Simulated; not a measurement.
Consider SrHfO3 (Pm-3m).

The structure is cubic, space group Pm-3m (No. 221). The conventional cell has a = 4.114 Å, b = 4.114 Å, c = 4.114 Å, α = 90.00°, β = 90.00°, γ = 90.00°. Nearest to Sr lie 12 O at 2.91 Å. Hf has 6 O at 2.06 Å nearest. O has 2 Hf at 2.06 Å and 4 Sr at 2.91 Å nearest. Farther neighbours and most contacts between anions are not listed.

```xyz
5
Lattice="4.1138 0.0000 0.0000 0.0000 4.1138 0.0000 0.0000 0.0000 4.1138" Properties=species:S:1:pos:R:3 pbc="T T T"
Sr    2.0569    2.0569    2.0569
Hf    0.0000    0.0000    0.0000
O     2.0569    0.0000    0.0000
O     0.0000    2.0569    0.0000
O     0.0000    0.0000    2.0569
```

The cell and positions come from the Crystallography Open Database and are kept as given unless a step says otherwise. Spin-orbit coupling is left out unless a run names it. PAW set soft_1, made with PBE.

Gaps computed with an electronic-structure code without a self-energy: LDA 3.64 eV, LDA+SOC 3.56 eV and PBE0 6.12 eV. The mean ε∞ by LDA perturbation theory is 4.48.

**Question.** What gap should G0W0 on LDA give (4×4×4 mesh, 551 empty bands, screening to 230 eV, default PAW files)?

About 5.52 eV: on its mesh the run moves the gap from 3.64 eV by +1.88 eV. Among the scalar-relativistic levels given, PBE0 is nearest (+0.60 eV). One-shot corrections scale roughly with one over ε∞, here 0.22. Spin-orbit coupling is not in that value; its −0.08 eV at the LDA level would bring it to about 5.43 eV. Bands and cutoff are finite, so the gap is not at the basis limit. The miss can reach some tenths of an eV and take either sign; the mesh is an error of its own. The 4×4×4 mesh is coarse for this cell (its supercell is 16 Å along the shortest edge). The RPA ε∞ on it, from the LDA start, is 4.42; such meshes misread the long-range screening, most where the gap is narrow. This is the ideal cubic cell; many perovskites, halides above all, are cubic only on average, and local tilts or off-centring can widen the gap. The many-body steps are scalar-relativistic: spin-orbit coupling is not in them.

Measured cost of this study's runs, whether or not they are used above (SrHfO3, 5 atoms), all on 1 × NVIDIA H100 80GB HBM3 (shared by up to 6 runs) with 3 threads of AMD EPYC 7R13 (Zen 3), shared host:

| run | level | k-mesh | cutoff | empty bands | screening cutoff | frequencies | runs | wall time |
| --- | --- | --- | --- | --- | --- | --- | --- | --- |
| SCF and bands | LDA | 6×6×6 | 420 eV | – | – | – | 1 | 3.7 s |
| G0W0 | LDA | 4×4×4 | 420 eV to 930 eV | 73 to 551 | 60 eV to 230 eV | contour deformation; plasmon pole | 7 | 14 to 30 s each |
| SCF and bands | HSE06 | 4×4×4 | 420 eV | – | – | – | 1 | 28 s |
| SCF and bands | LDA, spin-orbit | 6×6×6 | 420 eV | – | – | – | 1 | 14 s |
| G0W0 | HSE06 | 4×4×4 | 420 eV | 256 | 138 eV | contour deformation | 1 | 36 s |
| SCF and optical response | LDA | 6×6×6 | 420 eV | – | – | – | 1 | 27 s |
| dielectric response | LDA | 6×6×6 | 420 eV | – | – | – | 1 | 38 s |
| SCF and bands | PBE0 | 4×4×4 | 420 eV | – | – | – | 1 | 26 s |
| G0W0 | PBE0 | 4×4×4 | 420 eV | 256 | 138 eV | contour deformation | 1 | 44 s |

[Paths, hosts, dates, memory and timing lines, banners, echoed tables and standing remarks are left out of the program output.]

[Logs are printed without paths, hosts, clocks, repeated set-up lines and the standing remarks that a program may print on its own settings, such as how far it seeks lower states.]

[Runs of the session that timed out or met a known fault of the program may be left out.]

[Cells called generated may have been cut or substituted from an entry of the Crystallography Open Database or the Materials Project.]

[Hosts, paths, dates, database ids (printed as entryN), source tags and the programs' standing remarks are cut or masked in the printed files.]
